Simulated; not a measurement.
# Straining ZnInGaO4 (R3m): density functionals against G0W0, part 2 of 4

Wanted: gap changes of ZnInGaO4 (R3m) under several strains (per length; ions relaxed at each).

A semilocal functional, HSE06 and G0W0, plane waves, PAW. Known limits of the many-body steps: not at the basis limit; d shell near the gap, gap tends to lie low; no spin-orbit coupling.

So far. Step 3 (Unstrained: PBE): The gap is direct, at Γ. Step 4 (Unstrained: G0W0): The gap on the mesh goes from 1.10 eV to 2.56 eV, a correction of +1.46 eV. Between the two edge states, bare exchange in place of the xc potential would open the gap by 10.05 eV, and correlation takes back 8.59 eV.

### Step 5. Unstrained: HSE06

HSE06 mixes in a quarter of exact exchange at short range. Exchange couples all pairs of k points, which makes a full band path dear, so levels are read on the mesh and at chosen points.

This step: DFT, HSE06, plane waves, PAW; PAW set soft_1.

input.yaml

```yaml
crystal:
  lattice:
    - [1.6803268679, 0.9701371695, 8.713405462]
    - [-1.6803268679, 0.9701371695, 8.713405462]
    - [0.0, -1.940274339, 8.713405462]
  atoms:
    - { symbol: Zn, position: [0.2188018502, 0.2188018502, 0.2188018502] }
    - { symbol: In, position: [0.0030929335, 0.0030929335, 0.0030929335] }
    - { symbol: Ga, position: [0.7870449713, 0.7870449713, 0.7870449713] }
    - { symbol: O, position: [0.2953097313, 0.2953097313, 0.2953097313] }
    - { symbol: O, position: [0.7112110549, 0.7112110549, 0.7112110549] }
    - { symbol: O, position: [0.1210330789, 0.1210330789, 0.1210330789] }
    - { symbol: O, position: [0.8635073801, 0.8635073801, 0.8635073801] }
kpoints:
  mp_grid: { grid: [4, 4, 4] }
  band_path:
    path:
      - [0.0, 0.0, 0.0]
      - [0.5, 0.5, 0.5]
      - [0.82506916, 0.17493084, 0.5]
      - [0.5, -0.17493084, 0.17493084]
      - [0.5, 0.0, 0.0]
      - [0.33746542, -0.33746542, 0.0]
      - [0.66253458, 0.0, 0.33746542]
      - [0.5, 0.0, 0.5]
    npoints: 1
hamiltonian:
  xc: hse06
  pseudopotentials: { kind: paw, paw: { folder: soft_1 } }
scf:
  occupations: { method: fixed }
  n_extra_bands: 6
output:
  eigenvalues: true
```

On the command line:

```sh
$ dft run input.yaml --threads 2 --pin off --max-ram 92160MiB --backend cuda --events-out ev --progress --plain --runs-dir out --devices 1 --max-vram 13GiB
```

Numbers of over 12 decimals in the logs are rounded to 6 here.

The log of the run:

```text
[...]
GPUs: using 1 of 1 available (devices: 1).
[...]
davidson cushion auto → on  (no smearing: the cushion is to keep the highest requested band from converging to the state above it; pin scf.eigensolver.cushion to override)
[...]
GPU FFT provider: cuFFT
GPU libraries: cuBLAS 13.8.2, cuFFT 12.4.0, cuSOLVER 12.3.4
Crystal: 7 atoms, lattice volume = 85.225 Å³
Basis set: ecut = 420 eV, 1667 PW (Γ), FFT grids on a1−a3, a2−a3, a3
Bands: 37, of which v1, the nominal top of the filled ones, is band 31 counted from 1 (30 counted from 0)
Symmetry: 6 space group operations
[...]
k-points: 13 of 64 (time reversal used)
[...]
GPU buffer pool allocated for 34560 grid points (all kernels)
[...]
SCF iter   1: F=—  HF=-14972.545831 eV  |F-HF|=—  |Δ(HF+E_count)|=         —  Δρ=9.90e-2  dr2=4.93e0  ethr=1.00e-1  ⟨swp⟩=5.0  Hψ=1501  notcnv=0
[...]
hybrid outer 2: dexx = +3.077e-6 eV, tail = 2.22e-7 eV, Δε = 6.17e-3 eV (about 2.70e-4 eV left of the loop's levels)
[...]
hybrid SCF converged: 2 outer / 9 inner (+8 warm-up), last move |dexx| = 3.08e-6 eV, tail = 2.22e-7 eV
Stability not checked: this state was not tested for a lower state beside it, because the functional holds exact exchange (a hybrid, or Hartree-Fock), whose exchange loop this test does not read (fock_operator; see scf.lower_state_search)
Free energy (F): -14974.899652 eV
Frozen-core exchange: fock
[...]
Internal energy: -14974.899652 eV  (E = F + TS)
E sigma→0 (E₀):  -14974.899652 eV
Fermi energy:    6.519089 eV
[...]
--- Band table (eV; the first three rows and the last of 13) ---
  k-point 0: bands = [... 27 lower, 5.8989, 6.1409, 6.5182, 6.5182, 9.2921, 12.5413, 13.2671, 14.0969, ... 2 higher]
  k-point 1: bands = [... 27 lower, 5.7795, 5.8575, 6.1057, 6.1993, 11.9481, 13.3726, 14.2315, 15.8348, ... 2 higher]
  k-point 2: bands = [... 27 lower, 5.4621, 5.5837, 6.1453, 6.2840, 13.5244, 14.2742, 14.9230, 15.5353, ... 2 higher]
  k-point 12: bands = [... 27 lower, 5.8661, 5.8661, 6.5191, 6.5191, 10.5874, 10.9967, 13.6143, 14.3765, ... 2 higher]
```

It took 29 s on 1 × NVIDIA H100 80GB HBM3 (shared by 6 runs) with 2 threads of AMD EPYC 7R13 (Zen 3), shared host; peak memory 1.6 GiB.

Numbers from this step:

```yaml
gap: 2.773 eV
valence_top_at: T
conduction_bottom_at: Γ
least_direct_gap: 2.774 eV
exact_exchange_fraction: 0.25
```

The gap stands +1.67 eV against PBE, and the valence top moves to (0.500, 0.500, 0.500).

### Step 6. Hydrostatic +3.0 %: relaxing the ions

This step: DFT, PBE, plane waves, PAW; PAW set soft_1.

The cell differs from the one that the last finished run ended in (a 8.927 → 9.195 Å, b 8.927 → 9.195 Å, c 8.927 → 9.195 Å).

input.yaml

```yaml
crystal:
  lattice:
    - [1.7307366739, 0.9992412846, 8.9748076259]
    - [-1.7307366739, 0.9992412846, 8.9748076259]
    - [0.0, -1.9984825692, 8.9748076259]
  atoms:
    - { symbol: Zn, position: [0.2188018502, 0.2188018502, 0.2188018502] }
    - { symbol: In, position: [0.0030929335, 0.0030929335, 0.0030929335] }
    - { symbol: Ga, position: [0.7870449713, 0.7870449713, 0.7870449713] }
    - { symbol: O, position: [0.2953097313, 0.2953097313, 0.2953097313] }
    - { symbol: O, position: [0.7112110549, 0.7112110549, 0.7112110549] }
    - { symbol: O, position: [0.1210330789, 0.1210330789, 0.1210330789] }
    - { symbol: O, position: [0.8635073801, 0.8635073801, 0.8635073801] }
kpoints:
  mp_grid: { grid: [6, 6, 6] }
hamiltonian:
  xc: pbe
  pseudopotentials: { kind: paw, paw: { folder: soft_1 } }
scf:
  occupations: { method: fermi_dirac, width: 0.02 }
relax:
  f_tol: 0.01
output:
  write_density: true
  write_potential: true
  elf: true
  volumetric_format: npy
```

The log of the run:

```text
[...]
GPUs: using 1 of 1 available (devices: 1).
[...]
GPU FFT provider: cuFFT
GPU libraries: cuBLAS 13.8.2, cuFFT 12.4.0, cuSOLVER 12.3.4
Crystal: 7 atoms, lattice volume = 93.127 Å³
Basis set: ecut = 420 eV, 1847 PW (Γ), FFT grids on a1−a2, a2, −a2+a3, exchange–correlation on 48×128×48 points (8 copies of the dense FFT grid, shifted against one another)
[...]
F+E_penalty+E_count = -14970.85236910 eV   max|allowed force component| = 3.528e-3 eV/Å
  atoms:
    - { symbol: Zn, position: [0.218527, 0.218527, 0.218527] }
    - { symbol: In, position: [0.00347151, 0.00347151, 0.00347151] }
    - { symbol: Ga, position: [0.786856, 0.786856, 0.786856] }
    - { symbol: O, position: [0.295942, 0.295942, 0.295942] }
    - { symbol: O, position: [0.711183, 0.711183, 0.711183] }
    - { symbol: O, position: [0.121178, 0.121178, 0.121178] }
    - { symbol: O, position: [0.862843, 0.862843, 0.862843] }
[key lines of the parts left out:]
SCF converged after 4 iterations
Free energy (F): -14970.852369 eV
Fermi energy:    6.867153 eV
```

It took 13 s on 1 × NVIDIA H100 80GB HBM3 (shared by 6 runs) with 2 threads; peak memory 1 GiB.

Relaxation path:

| step | energy less that of the first step (eV) | largest force component (eV/Å) |
| --- | --- | --- |
| 1 | 0.0000 | 0.1902 |
| 2 | -0.0029 | 0.0706 |
| 3 | -0.0036 | 0.0335 |
| 4 | -0.0038 | 0.0213 |
| 5 | -0.0038 | 0.0106 |
| 6 | -0.0038 | 0.0035 |

Forces are held to the 6 operations that the run works with; a distortion that breaks them can't arise in this run.

The atoms that moved most (Å):

| atom | dx | dy | dz | length |
| --- | --- | --- | --- | --- |
| O7 | 0.000 | 0.000 | -0.018 | 0.018 |
| O4 | 0.000 | 0.000 | 0.017 | 0.017 |
| In2 | 0.000 | 0.000 | 0.010 | 0.010 |
| Zn1 | 0.000 | 0.000 | -0.007 | 0.007 |
| Ga3 | 0.000 | 0.000 | -0.005 | 0.005 |

### Step 7. Hydrostatic +3.0 %: PBE

input.yaml

```yaml
crystal:
  lattice:
    - [1.7307366739, 0.9992412846, 8.9748076259]
    - [-1.7307366739, 0.9992412846, 8.9748076259]
    - [0.0, -1.9984825692, 8.9748076259]
  atoms:
    - { symbol: Zn, position: [0.2185268137, 0.2185268137, 0.2185268137] }
    - { symbol: In, position: [0.0034715079, 0.0034715079, 0.0034715079] }
    - { symbol: Ga, position: [0.7868561137, 0.7868561137, 0.7868561137] }
    - { symbol: O, position: [0.2959422028, 0.2959422028, 0.2959422028] }
    - { symbol: O, position: [0.7111831443, 0.7111831443, 0.7111831443] }
    - { symbol: O, position: [0.1211783336, 0.1211783336, 0.1211783336] }
    - { symbol: O, position: [0.8628428841, 0.8628428841, 0.8628428841] }
kpoints:
  mp_grid: { grid: [8, 8, 8] }
  band_path:
    path:
      - [0.0, 0.0, 0.0]
      - [0.5, 0.5, 0.5]
      - [0.82506916, 0.17493084, 0.5]
      - [0.5, -0.17493084, 0.17493084]
      - [0.5, 0.0, 0.0]
      - [0.33746542, -0.33746542, 0.0]
      - [0.66253458, 0.0, 0.33746542]
      - [0.5, 0.0, 0.5]
    npoints: 1
hamiltonian:
  xc: pbe
  pseudopotentials: { kind: paw, paw: { folder: soft_1 } }
scf:
  occupations: { method: fermi_dirac, width: 0.02 }
  n_extra_bands: 6
output:
  eigenvalues: true
  forces: true
  stress: true
```

The log of the run:

```text
[...]
GPUs: using 1 of 1 available (devices: 1).
[...]
GPU FFT provider: cuFFT
GPU libraries: cuBLAS 13.8.2, cuFFT 12.4.0, cuSOLVER 12.3.4
Crystal: 7 atoms, lattice volume = 93.127 Å³
Basis set: ecut = 420 eV, 1847 PW (Γ), FFT grids on a1−a3, a2−a3, a3, exchange–correlation on 48×48×128 points (8 copies of the dense FFT grid, shifted against one another)
[...]
k-point 0: bands = [... 27 lower, 5.9094, 6.1431, 6.4523, 6.4523, 7.2300, 10.3105, 10.9387, 12.1619, ... 2 higher]
  k-point 1: bands = [... 27 lower, 5.9247, 5.9435, 6.2804, 6.3574, 8.2581, 10.5409, 11.2375, 12.6522, ... 2 higher]
  k-point 2: bands = [... 27 lower, 5.7805, 5.9028, 6.1819, 6.2037, 9.7554, 11.0443, 11.8223, 13.5906, ... 2 higher]
  k-point 64: bands = [... 27 lower, 5.8866, 5.8866, 6.4519, 6.4519, 8.6458, 9.0075, 11.2211, 12.4073, ... 2 higher]
[key lines of the parts left out:]
SCF converged after 10 iterations
Free energy (F): -14970.853612 eV
Fermi energy:    6.869576 eV
P = ⅓ Tr σ = -11.5472 GPa (-115.472 kbar)
```

Run time: 6.2 s. Hardware: 1 × NVIDIA H100 80GB HBM3 (shared by 6 runs) with 2 threads; peak memory 0.96 GiB.

Numbers from this step:

- pressure: -11.55 GPa
- gap: 0.7776 eV
- valence top at: k = (0.125, 0.125, 0.125)
- conduction bottom at: Γ
- least direct gap: 0.7776 eV

The gap is direct, at Γ. The pressure of -12 GPa says that this functional would shrink the cell; it is kept.

### Step 8. Hydrostatic +3.0 %: G0W0

This step: G0W0 on PBE, plane waves, PAW; PAW set soft_1.

input.yaml, the sections that differ from step 7:

```yaml
kpoints:
  mp_grid: { grid: [6, 6, 6] }
scf:
  occupations: { method: fixed }
gw:
  n_empty_bands: 320
  ecut_chi: 140
  qp_bands: [v2, c2]
  qp_kpoints: band_edges
  screening: { model: contour_deformation }
# crystal, hamiltonian: as in step 7
# output: removed
```

The log of the run:

```text
GPUs: using 1 of 1 available (devices: 1).
[...]
GPU FFT provider: cuFFT
GPU libraries: cuBLAS 13.8.2, cuFFT 12.4.0, cuSOLVER 12.3.4
Crystal: 7 atoms, lattice volume = 93.127 Å³
Basis set: ecut = 420 eV, 1847 PW (Γ)
Bands: 38, of which v1, the nominal top of the filled ones, is band 31 counted from 1 (30 counted from 0)
Symmetry: 6 space group operations
[...]
k-points: 32 of 216 (time reversal used)
[...]
30    33     10.8544   -12.2690    -3.9137   -16.8996  0.7543    11.6476    11.5713  root ?
    31    30      6.4537   -31.5425     5.2497   -25.4622  0.7104     5.6185     5.6231  root ?
    31    31      6.4537   -31.5425     5.2497   -25.4622  0.7104     5.6185     5.6231  root ?
    31    32      8.6461   -15.0236    -2.4409   -17.9300  0.7534     9.1267     9.1115  root
    31    33      9.0079   -13.8112    -2.7483   -17.0804  0.7516     9.5528     9.5288  root
[key lines of the parts left out:]
SCF converged after 12 iterations
Free energy (F): -14970.852463 eV
Fermi energy:    6.454159 eV
```

The job ended after 3.2 min (1 × NVIDIA H100 80GB HBM3 (shared by 6 runs) with 2 threads; peak memory 2.5 GiB; 5.8 min of CPU time).

Numbers from this step:

```yaml
bands_summed: 351
rpa_eps_infinity_on_this_mesh_eigenvalues: 5.460, 5.844, 5.844
plane_waves_in_the_screening_matrix: 347
g0w0_gap_on_the_mesh: 1.862 eV
k_of_the_valence_top: 0, 0.1667, -0.5
k_of_the_conduction_bottom: 0, 0, 0
starting_gap_on_the_mesh: 0.7761 eV
least_direct_g0w0_gap_on_the_computed_points: 1.982 eV
```

The gap on the mesh goes from 0.78 eV to 1.86 eV, a correction of +1.09 eV, though a band edge has moved to another state.

### Step 9. Hydrostatic +3.0 %: HSE06

This step: DFT, HSE06, plane waves, PAW; PAW set soft_1.

input.yaml: that of step 8 with these lines changed.

```diff
@@ -14,5 +14,16 @@
 kpoints:
-  mp_grid: { grid: [6, 6, 6] }
+  mp_grid: { grid: [4, 4, 4] }
+  band_path:
+    path:
+      - [0.0, 0.0, 0.0]
+      - [0.5, 0.5, 0.5]
+      - [0.82506916, 0.17493084, 0.5]
+      - [0.5, -0.17493084, 0.17493084]
+      - [0.5, 0.0, 0.0]
+      - [0.33746542, -0.33746542, 0.0]
+      - [0.66253458, 0.0, 0.33746542]
+      - [0.5, 0.0, 0.5]
+    npoints: 1
 hamiltonian:
-  xc: pbe
+  xc: hse06
   pseudopotentials: { kind: paw, paw: { folder: soft_1 } }
@@ -20,7 +31,4 @@
   occupations: { method: fixed }
-gw:
-  n_empty_bands: 320
-  ecut_chi: 140
-  qp_bands: [v2, c2]
-  qp_kpoints: band_edges
-  screening: { model: contour_deformation }
+  n_extra_bands: 6
+output:
+  eigenvalues: true
```

The log of the run:

```text
[...]
GPUs: using 1 of 1 available (devices: 1).
[...]
GPU FFT provider: cuFFT
GPU libraries: cuBLAS 13.8.2, cuFFT 12.4.0, cuSOLVER 12.3.4
Crystal: 7 atoms, lattice volume = 93.127 Å³
Basis set: ecut = 420 eV, 1847 PW (Γ), FFT grids on a1−a3, a2−a3, a3
Bands: 37, of which v1, the nominal top of the filled ones, is band 31 counted from 1 (30 counted from 0)
Symmetry: 6 space group operations
[...]
k-points: 13 of 64 (time reversal used)
[...]
Fermi energy:    5.257451 eV
[...]
--- Band table (eV; the first three rows and the last of 13) ---
  k-point 0: bands = [... 27 lower, 4.7926, 5.0384, 5.2544, 5.2544, 7.6007, 10.7918, 11.5359, 12.6399, ... 2 higher]
  k-point 1: bands = [... 27 lower, 4.6296, 4.7486, 5.0115, 5.0372, 10.1964, 11.6351, 12.4711, 14.2053, ... 2 higher]
  k-point 2: bands = [... 27 lower, 4.3944, 4.5476, 5.0222, 5.1332, 11.8392, 12.4378, 13.2182, 14.0084, ... 2 higher]
  k-point 12: bands = [... 27 lower, 4.7607, 4.7607, 5.2575, 5.2575, 8.8908, 9.3399, 11.8939, 12.8891, ... 2 higher]
[key lines of the parts left out:]
Free energy (F): -14974.264694 eV
```

Wall time 32 s (1 × NVIDIA H100 80GB HBM3 (shared by 6 runs) with 2 threads); peak memory 1.6 GiB.

This step gave:

| Quantity | Value |
| --- | --- |
| gap | 2.343 eV |
| valence top at | T |
| conduction bottom at | Γ |
| least direct gap | 2.346 eV |

The gap stands +1.57 eV against PBE, and the valence top moves to (0.500, 0.500, 0.500).

### Step 10. Hydrostatic -4.0 %: relaxing the ions

This step: DFT, PBE, plane waves, PAW; PAW set soft_1.

The cell differs from the one that the last finished run ended in (a 9.195 → 8.570 Å, b 9.195 → 8.570 Å, c 9.195 → 8.570 Å).

input.yaml

```yaml
crystal:
  lattice:
    - [1.6131137932, 0.9313316827, 8.3648692435]
    - [-1.6131137932, 0.9313316827, 8.3648692435]
    - [0.0, -1.8626633654, 8.3648692435]
  atoms:
    - { symbol: Zn, position: [0.2188018502, 0.2188018502, 0.2188018502] }
    - { symbol: In, position: [0.0030929335, 0.0030929335, 0.0030929335] }
    - { symbol: Ga, position: [0.7870449713, 0.7870449713, 0.7870449713] }
    - { symbol: O, position: [0.2953097313, 0.2953097313, 0.2953097313] }
    - { symbol: O, position: [0.7112110549, 0.7112110549, 0.7112110549] }
    - { symbol: O, position: [0.1210330789, 0.1210330789, 0.1210330789] }
    - { symbol: O, position: [0.8635073801, 0.8635073801, 0.8635073801] }
kpoints:
  mp_grid: { grid: [8, 8, 8] }
hamiltonian:
  xc: pbe
  pseudopotentials: { kind: paw, paw: { folder: soft_1 } }
scf:
  occupations: { method: fermi_dirac, width: 0.02 }
relax:
  f_tol: 0.01
```

The log of the run:

```text
[...]
GPUs: using 1 of 1 available (devices: 1).
[...]
GPU FFT provider: cuFFT
GPU libraries: cuBLAS 13.8.2, cuFFT 12.4.0, cuSOLVER 12.3.4
Crystal: 7 atoms, lattice volume = 75.401 Å³
Basis set: ecut = 420 eV, 1485 PW (Γ), FFT grids on a1−a3, a2−a3, a3, exchange–correlation on 48×48×120 points (8 copies of the dense FFT grid, shifted against one another)
[...]
F+E_penalty+E_count = -14970.53865984 eV   max|allowed force component| = 7.221e-3 eV/Å
  atoms:
    - { symbol: Zn, position: [0.218723, 0.218723, 0.218723] }
    - { symbol: In, position: [0.00267722, 0.00267722, 0.00267722] }
    - { symbol: Ga, position: [0.787374, 0.787374, 0.787374] }
    - { symbol: O, position: [0.294535, 0.294535, 0.294535] }
    - { symbol: O, position: [0.711435, 0.711435, 0.711435] }
    - { symbol: O, position: [0.120932, 0.120932, 0.120932] }
    - { symbol: O, position: [0.864325, 0.864325, 0.864325] }
[key lines of the parts left out:]
SCF converged after 4 iterations
Free energy (F): -14970.538660 eV
Fermi energy:    10.680217 eV
```

Wall time 12 s (1 × NVIDIA H100 80GB HBM3 (shared by 6 runs) with 2 threads); peak memory 1 GiB.

Step by step:

| step | energy less that of the first step (eV) | largest force component (eV/Å) |
| --- | --- | --- |
| 1 | 0.0000 | 0.3977 |
| 2 | -0.0073 | 0.1576 |
| 3 | -0.0083 | 0.0245 |
| 4 | -0.0083 | 0.0072 |

The run keeps the 6 symmetry operations that it works with, so distortions that break them were not tested.

The atoms that moved most (Å):

| atom | dx | dy | dz | length |
| --- | --- | --- | --- | --- |
| O7 | 0.000 | 0.000 | 0.021 | 0.021 |
| O4 | 0.000 | 0.000 | -0.019 | 0.019 |
| In2 | 0.000 | 0.000 | -0.010 | 0.010 |
| Ga3 | 0.000 | 0.000 | 0.008 | 0.008 |
| O5 | 0.000 | 0.000 | 0.006 | 0.006 |

The relaxed structure:

```cif
data_structure
_symmetry_space_group_name_H-M 'P 1'
_symmetry_Int_Tables_number 1
_cell_length_a 8.5697
_cell_length_b 8.5697
_cell_length_c 8.5697
_cell_angle_alpha 21.699
_cell_angle_beta 21.699
_cell_angle_gamma 21.699
_cell_volume 75.40
loop_
_atom_site_label
_atom_site_type_symbol
_atom_site_fract_x
_atom_site_fract_y
_atom_site_fract_z
_atom_site_occupancy
Zn1 Zn 0.21872 0.21872 0.21872 1
In2 In 0.00268 0.00268 0.00268 1
Ga3 Ga 0.78737 0.78737 0.78737 1
O4 O 0.29453 0.29453 0.29453 1
O5 O 0.71144 0.71144 0.71144 1
O6 O 0.12093 0.12093 0.12093 1
O7 O 0.86432 0.86432 0.86432 1
```

### Step 11. Hydrostatic -4.0 %: PBE

input.yaml

```yaml
crystal:
  lattice:
    - [1.6131137932, 0.9313316827, 8.3648692435]
    - [-1.6131137932, 0.9313316827, 8.3648692435]
    - [0.0, -1.8626633654, 8.3648692435]
  atoms:
    - { symbol: Zn, position: [0.2187227742, 0.2187227742, 0.2187227742] }
    - { symbol: In, position: [0.0026772223, 0.0026772223, 0.0026772223] }
    - { symbol: Ga, position: [0.7873743778, 0.7873743778, 0.7873743778] }
    - { symbol: O, position: [0.2945346958, 0.2945346958, 0.2945346958] }
    - { symbol: O, position: [0.7114352141, 0.7114352141, 0.7114352141] }
    - { symbol: O, position: [0.1209321319, 0.1209321319, 0.1209321319] }
    - { symbol: O, position: [0.8643245841, 0.8643245841, 0.8643245841] }
kpoints:
  mp_grid: { grid: [8, 8, 8] }
  band_path:
    path:
      - [0.0, 0.0, 0.0]
      - [0.5, 0.5, 0.5]
      - [0.82506916, 0.17493084, 0.5]
      - [0.5, -0.17493084, 0.17493084]
      - [0.5, 0.0, 0.0]
      - [0.33746542, -0.33746542, 0.0]
      - [0.66253458, 0.0, 0.33746542]
      - [0.5, 0.0, 0.5]
    npoints: 1
hamiltonian:
  xc: pbe
  pseudopotentials: { kind: paw, paw: { folder: soft_1 } }
scf:
  occupations: { method: fermi_dirac, width: 0.02 }
  n_extra_bands: 6
output:
  eigenvalues: true
  forces: true
  stress: true
```

The log of the run:

```text
[...]
GPUs: using 1 of 1 available (devices: 1).
[...]
GPU FFT provider: cuFFT
GPU libraries: cuBLAS 13.8.2, cuFFT 12.4.0, cuSOLVER 12.3.4
Crystal: 7 atoms, lattice volume = 75.401 Å³
Basis set: ecut = 420 eV, 1485 PW (Γ), FFT grids on a1−a3, a2−a3, a3, exchange–correlation on 48×48×120 points (8 copies of the dense FFT grid, shifted against one another)
[...]
k-point 0: bands = [... 27 lower, 8.9063, 9.1509, 9.8627, 9.8627, 11.4447, 14.6327, 15.2325, 15.8038, ... 2 higher]
  k-point 1: bands = [... 27 lower, 8.8980, 9.0698, 9.4984, 9.7151, 12.4163, 14.8706, 15.5875, 16.4212, ... 2 higher]
  k-point 2: bands = [... 27 lower, 8.8462, 8.9002, 9.2090, 9.3906, 14.0728, 15.3402, 16.2000, 17.6395, ... 2 higher]
  k-point 64: bands = [... 27 lower, 8.8777, 8.8777, 9.8579, 9.8579, 12.8245, 13.0975, 15.4820, 16.1179, ... 2 higher]
[key lines of the parts left out:]
SCF converged after 12 iterations
Free energy (F): -14970.538660 eV
Fermi energy:    10.680272 eV
P = ⅓ Tr σ = 24.0056 GPa (240.056 kbar)
```

It took 7 s on 1 × NVIDIA H100 80GB HBM3 (shared by 6 runs) with 2 threads; peak memory 0.95 GiB.

Numbers from this step:

| Quantity | Value |
| --- | --- |
| pressure | 24.01 GPa |
| gap | 1.582 eV |
| valence top at | Γ |
| conduction bottom at | Γ |
| least direct gap | 1.582 eV |

The gap is direct, at Γ. The pressure of 24 GPa says that this functional would expand the cell; it is kept.

(Part 2 of 4 ends here.)

[Paths, hosts, dates, memory and timing lines, banners, echoed tables and standing remarks are left out of the program output.]

[Logs are printed without paths, hosts, clocks, repeated set-up lines and the standing remarks that a program may print on its own settings, such as how far it seeks lower states.]

[Runs of the session that timed out or met a known fault of the program may be left out.]

[Cells called generated may have been cut or substituted from an entry of the Crystallography Open Database or the Materials Project.]

[Hosts, paths, dates, database ids (printed as entryN), source tags and the programs' standing remarks are cut or masked in the printed files.]
